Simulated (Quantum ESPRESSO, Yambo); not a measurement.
# A GW chain in Yambo: FeS2 (Marcasite), part 3 of 3

Wanted: ground state, empty states, screening and self-energy for FeS2 (Marcasite).

Quantum ESPRESSO 7.5 and Yambo 5.3.0; PBE and many-body steps on it, plane waves. Known limits of the many-body steps: not at the basis limit; no spin polarisation; d states lean on the start; coarse k mesh.

So far. Step 3 (Bands along the symmetry lines): The gap is 0.787 eV, −0.050 eV from the run before at this level. Step 4 (Empty states on the mesh, 4×2×4 mesh, 146 bands): On this mesh the gap is 0.829 eV.

The database entry behind the starting cell differs from later determinations by our own check (an axis about 0.6 % short against later determinations), so it need not match the best structure at ambient conditions.

## 6. Screening and self-energy, 4×2×4 mesh, 146 bands, screening to 122.5 eV

Now the one-shot GW correction: screening in the RPA, then the self-energy of the levels asked for.

This step: G0W0 on PBE, plane waves, norm-conserving pseudopotentials.

gw1.in

```
HF_and_locXC
gw0
dyson
ppa
em1d
rim_cut
RandQpts= 1000000
RandGvec= 1 RL
EXXRLvcs= 82 Ry
VXCRLvcs= 328 Ry
Chimod= "HARTREE"
% BndsRnXp
 1 | 146 |
%
NGsBlkXp= 9 Ry
% LongDrXp
 1 | 1 | 1 |
%
% GbndRnge
 1 | 146 |
%
DysSolver= "n"
ExtendOut
PPAPntXp= 27.21138 eV
% QPkrange
 8 | 8 | 27 | 30 |
 6 | 6 | 27 | 30 |
 1 | 1 | 27 | 30 |
%
```

Started as:

```sh
> OMP_NUM_THREADS=1 mpirun -n 4 yambo -F gw1.in -J gw1 -C gw1 > gw1.log
```

Log:

```text
 Yambo, version 5.3.0

 [02] CORE Variables Setup
 =========================

  [... cell, symmetries and grids as in the set-up ...]

  [02.05] Energies & Occupations
  ==============================

  [X] === General ===
  [X] Electronic Temperature                        :  0.000000  0.000000 [eV K]
  [X] Bosonic    Temperature                        :  0.000000  0.000000 [eV K]
  [X] Finite Temperature mode                       : no
  [X] El. density                                   :  0.69436E+24 [cm-3]
  [X] Fermi Level                                   :  12.73885 [eV]

  [X] === Gaps and Widths ===
  [X] Conduction Band Min                           :  0.828547 [eV]
  [X] Valence Band Max                              :  0.000000 [eV]
  [X] Filled Bands                                  :  28
  [X] Empty Bands                                   :   29  146
  [X] Direct Gap                                    :  1.171307 [eV]
  [X] Direct Gap localized at k                     :   6
  [X] Indirect Gap                                  :  0.828547 [eV]
  [X] Indirect Gap between kpts                     :   8   6
  [X] Last valence band width                       :  0.925234 [eV]
  [X] 1st conduction band width                     :  0.947486 [eV]

 [03] Transferred momenta grid and indexing
 ==========================================

 IBZ Q-points                                      :  18
 BZ  Q-points                                      :   32

 K/Q-points units:
 rlu = crystal or reduced units; cc = cartesian coordinates; iku = interal k-units

 Q [ 1]         [rlu]:  0.000000  0.000000  0.000000
 Q [ 2]         [rlu]:  0.000000  0.000000  0.250000
 Q [ 3]         [rlu]:  0.000000  0.000000 -0.500000
 Q [ 4]         [rlu]:  0.000000 -0.500000  0.000000
 Q [ 5]         [rlu]:  0.000000 -0.500000  0.250000
 Q [ 6]         [rlu]:  0.000000 -0.500000 -0.500000
 Q [ 7]         [rlu]:  0.250000  0.000000  0.000000
 Q [ 8]         [rlu]:  0.250000  0.000000  0.250000
 Q [ 9]         [rlu]:  0.250000  0.000000 -0.500000
 Q [10]         [rlu]:  0.250000 -0.500000  0.000000
     [... 6 further rows ...]
 Q [17]         [rlu]: -0.500000 -0.500000  0.250000
 Q [18]         [rlu]: -0.500000 -0.500000 -0.500000

 [04] Coloumb potential Random Integration (RIM)
 ===============================================

  [04.01] RIM initialization
  ==========================

  * Diagonal components only detected *

  8 x (sBL volume)        :  0.113941 [a.u.]
  sBZ random points       :  1000000
  Points outside the sBZ  :   7992674
  RL volume               :  0.455765 [a.u.]
  Integrated volume       :  0.456183 [a.u.]

  [04.02] RIM integrals
  =====================

  Gamma point sphere radius             :  0.087938 [a.u.]
  Points outside the sphere             :   799957
  [Int_sBZ(q=0) 1/q^2]*(Vol_sBZ)^(-1/3) =:  7.516099
                                 should be <:  7.795600

  Summary of Coulomb integrals for non-metallic bands |Q|[au] RIM/Bare

  Q [1] 0.100000E-4 0.964146 * Q [7] 0.187214 0.870156
  Q [2] 0.246656 1.041117 * Q [4] 0.308434 1.164716
  Q [8] 0.309658 1.012278 * Q [10] 0.360805 1.082167
  Q [13] 0.374428 0.969121 * Q [5] 0.394931 1.085846
  Q [11] 0.437058 1.051129 * Q [14] 0.448369 0.993112
  Q [16] 0.485106 1.017945 * Q [3] 0.493311 1.016749
  Q [9] 0.527641 1.011751 * Q [17] 0.544212 1.015843
  Q [6] 0.581797 1.024693 * Q [12] 0.611176 1.019169
  Q [15] 0.619316 1.004391 * Q [18] 0.691870 1.010305

 [05] Dipoles
 ============

  [05.01] Setup: observables and procedures
  =========================================

  [WARNING] [x,Vnl] slows the Dipoles computation. To neglect it rename the ns.kb_pp file

 [06] Dynamic Dielectric Matrix (PPA)
 ====================================

 [WR./gw1//ndb.pp]---------------------------------------------------------------
  Brillouin Zone Q/K grids (IBZ/BZ)                :   18   32   18   32
  RL vectors                                       :   8413 [WF]
  Coulomb cutoff potential                         : none
  Electronic Temperature                           :  0.000000 [K]
  Bosonic    Temperature                           :  0.000000 [K]
  PPA    diel. fun.  energies                      : Perdew, Burke & Ernzerhof(X)+Perdew, Burke & Ernzerhof(C)
  wavefunctions                                    : Perdew, Burke & Ernzerhof(X)+Perdew, Burke & Ernzerhof(C)
  Global Gauge                                     : length
  X matrix size                                    :  235
  X band range                                     :    1  146
  X e/h energy range                               : -1.000000 -1.000000 [eV]
  X Time ordering                                  : R
  X Hxc Kernel                                     : HARTREE
  X Drude frequency                                :  0.000000  0.000000
  X poles                                          :  100.0000 [o/o]
  RL vectors in the sum                            :   8413
  [r,Vnl] included                                 : yes
  Field direction                                  :  0.577350E-5  0.577350E-5  0.577350E-5
  BZ energy Double Grid                            : no
  BZ energy DbGd points                            : 0
  BZ Q point size factor                           : -1.000000
  X Optical Averaged directions                    : none

 [07] Local Exchange-Correlation + Non-Local Fock
 ================================================

 [VXC] Plane waves :   54623
 [EXS] Plane waves :   6815

 QP @ state[ 1 ] K range:  1  1
 QP @ state[ 1 ] b range:  27  30
 QP @ state[ 2 ] K range:   6   6
 QP @ state[ 2 ] b range:  27  30
 QP @ state[ 3 ] K range:   8   8
 QP @ state[ 3 ] b range:  27  30

 [xc] Functional : Perdew, Burke & Ernzerhof(X)+Perdew, Burke & Ernzerhof(C)
 [xc] LIBXC used to calculate xc functional
  PP Number of Atomic Species                      :  2
  NLCC RL compoments                               :   54623
  PP Number of Atomic Species                      :  2
  NLCC RL compoments                               :   54623

 [xc] E_xc :  -35.09859 [Ha]
      E_xc :  -70.19717 [Ry]

  Local XC kind (lXC) : Perdew, Burke & Ernzerhof(X)+Perdew, Burke & Ernzerhof(C)
  Non-Local XC kind (nlXC) : Hartree-Fock

  Corrections @ K [1] :  [eV]
 <27|nlXC|27> = -30.39594  0.74158E-17 <27|lXC|27> = -26.40827 -0.14410E-19
 <28|nlXC|28> = -27.58983  0.23566E-16 <28|lXC|28> = -25.53872 -0.37775E-15
 <29|nlXC|29> = -9.678085 -0.71319E-18 <29|lXC|29> = -13.29749  0.75527E-15
 <30|nlXC|30> = -22.27418  0.57686E-17 <30|lXC|30> = -26.69405 -0.18872E-15

  Corrections @ K [6] :  [eV]
 <27|nlXC|27> = -32.52968 -0.31791E-16 <27|lXC|27> = -27.10624  0.18881E-15
 <28|nlXC|28> = -32.52911  0.56394E-17 <28|lXC|28> = -27.10644  0.11326E-14
 <29|nlXC|29> = -21.24549 -0.86146E-17 <29|lXC|29> = -26.78230 -0.37763E-15
 <30|nlXC|30> = -21.24507 -0.39593E-17 <30|lXC|30> = -26.78219  0.47001E-16

  Corrections @ K [8] :  [eV]
 <27|nlXC|27> = -29.17904 -0.20799E-16 <27|lXC|27> = -24.87497  0.37717E-15
 <28|nlXC|28> = -29.65249 -0.13984E-16 <28|lXC|28> = -25.34800 -0.75515E-15
 <29|nlXC|29> = -17.87486 -0.83683E-18 <29|lXC|29> = -23.79391  0.32429E-19
 <30|nlXC|30> = -18.64312  0.36633E-17 <30|lXC|30> = -23.72930 -0.24984E-18

 [08] Dyson equation: Newton solver
 ==================================

  [08.01] G0W0 (W PPA)
  ====================

  [  GW  ] Bands range     :    1  146
  [GW/PPA] G damping       :  0.100000 [eV]

  QP @ state[ 1 ] K range:  1  1
  QP @ state[ 1 ] b range:  27  30
  QP @ state[ 2 ] K range:   6   6
  QP @ state[ 2 ] b range:  27  30
  QP @ state[ 3 ] K range:   8   8
  QP @ state[ 3 ] b range:  27  30

   Sc/G bands                                       :    1  146
   Sc/G damping                                     :  0.100000 ev
   Sc bands terminator                              : no
   Sx RL components                                 :   6815

   QP @ state[ 1 ] K range                          :  1  1
   QP @ state[ 1 ] b range                          :  27  30
   QP @ state[ 2 ] K range                          :   6   6
   QP @ state[ 2 ] b range                          :  27  30
   QP @ state[ 3 ] K range                          :   8   8
   QP @ state[ 3 ] b range                          :  27  30
   GF energies kind                                 : Perdew, Burke & Ernzerhof(X)+Perdew, Burke & Ernzerhof(C)
   GF WF`s kind                                     : Perdew, Burke & Ernzerhof(X)+Perdew, Burke & Ernzerhof(C)
   Xs energies kind                                 : Perdew, Burke & Ernzerhof(X)+Perdew, Burke & Ernzerhof(C)
   Xs WF`s kind                                     : Perdew, Burke & Ernzerhof(X)+Perdew, Burke & Ernzerhof(C)

 [11] Game Over & Game summary
```

Numbers from this step:

```yaml
g0w0_gap_on_the_points_computed: 0.4709 eV
starting_gap_on_the_mesh: 0.8285 eV
k_of_the_valence_top: 0.25, 0, 0.25
k_of_the_conduction_bottom: 0, 0, 0
least_direct_g0w0_gap_on_the_computed_points: 0.8880 eV
z_at_the_valence_top: 0.7221
z_at_the_conduction_bottom: 0.7864
```

The gap on the mesh goes from 0.83 eV to 0.47 eV, a correction of −0.36 eV.

Limits: finite bands, cutoff and mesh; no spin polarisation; d states lean on the start; coarse k mesh. v1 is the top filled band, c1 the lowest empty one. The levels before and after the correction (eV, zero at the valence-band top of each column):

|  | conduction bottom | valence top |
| --- | --- | --- |
| Kohn-Sham | 0.83 | 0.00 |
| G0W0 | 0.47 | 0.00 |

|  | level | energy (eV) |
| --- | --- | --- |
| Kohn-Sham | Γ v2 | -0.758 |
| Kohn-Sham | Γ v1 | -0.508 |
| Kohn-Sham | Γ c1 | 1.150 |
| Kohn-Sham | Γ c2 | 1.414 |
| Kohn-Sham | (0.25 0 0.25) v2 | -0.202 |
| Kohn-Sham | (0.25 0 0.25) v1 | 0.000 |
| Kohn-Sham | (0.25 0 0.25) c1 | 1.298 |
| Kohn-Sham | (0.25 0 0.25) c2 | 1.657 |
| G0W0 | Γ v2 | -0.617 |
| G0W0 | Γ v1 | -0.417 |
| G0W0 | Γ c1 | 0.471 |
| G0W0 | Γ c2 | 1.760 |
| G0W0 | (0.25 0 0.25) v2 | -0.239 |
| G0W0 | (0.25 0 0.25) v1 | 0.000 |
| G0W0 | (0.25 0 0.25) c1 | 1.487 |
| G0W0 | (0.25 0 0.25) c2 | 1.800 |

## 7. Where the time went

Times are wall times on the hardware named with each run, good to a factor of about two.

| step | time | memory (GiB) |
| --- | --- | --- |
| ground state | 74 s | 0.57 |
| bands along the symmetry lines | 31 s | 0.34 |
| empty states on the mesh | 44 s | 0.58 |

## 8. Outcome

```json
{
 "PBE gap": "0.79 eV, indirect",
 "G0W0 gap on the mesh": "0.47 eV",
 "G0W0 gap over the zone (rigid shift)": "0.43 eV",
 "GW settings": "4×2×4 mesh, 146 bands, screening to 122.5 eV, Godby-Needs plasmon pole",
 "known limits": "not at the basis limit; no spin polarisation; d states lean on the start; coarse k mesh"
}
```

**Reading.** G0W0 moves the gap on the mesh from 0.83 eV to 0.47 eV (−0.36 eV), with Z of 0.72 and 0.79 at the edges. The mesh misses the band edges by 0.04 eV in all; a rigid shift gives 0.43 eV for the zone. Only 3 of the mesh's irreducible points were corrected, so a valley elsewhere could overtake. The dearest step here is «screening and self-energy». Bands and cutoff are finite, so the gap is not at the basis limit. The miss can reach some tenths of an eV and take either sign; the mesh is an error of its own. In the G0W0 run levels were corrected at 3 k points alone, so a gap called «on the mesh» is the least over those, and an edge elsewhere would be missed. The 4×2×4 mesh is coarse for this cell, which bears on the long-range parts of exchange and screening. The runs have no spin polarisation. For a closed low-spin shell that is the natural state; where a d or f shell is open it is a constraint, and the gap is then not the crystal's own. With d states at the gap, one-shot GW leans hard on its start.

[Paths, hosts, dates, memory and timing lines, banners, echoed tables and standing remarks are left out of the program output.]

[Logs are printed without paths, hosts, clocks, repeated set-up lines and the standing remarks that a program may print on its own settings, such as how far it seeks lower states.]

[Runs of the session that timed out or met a known fault of the program may be left out.]

[Hosts, paths, dates, database ids (printed as entryN), source tags and the programs' standing remarks are cut or masked in the printed files.]
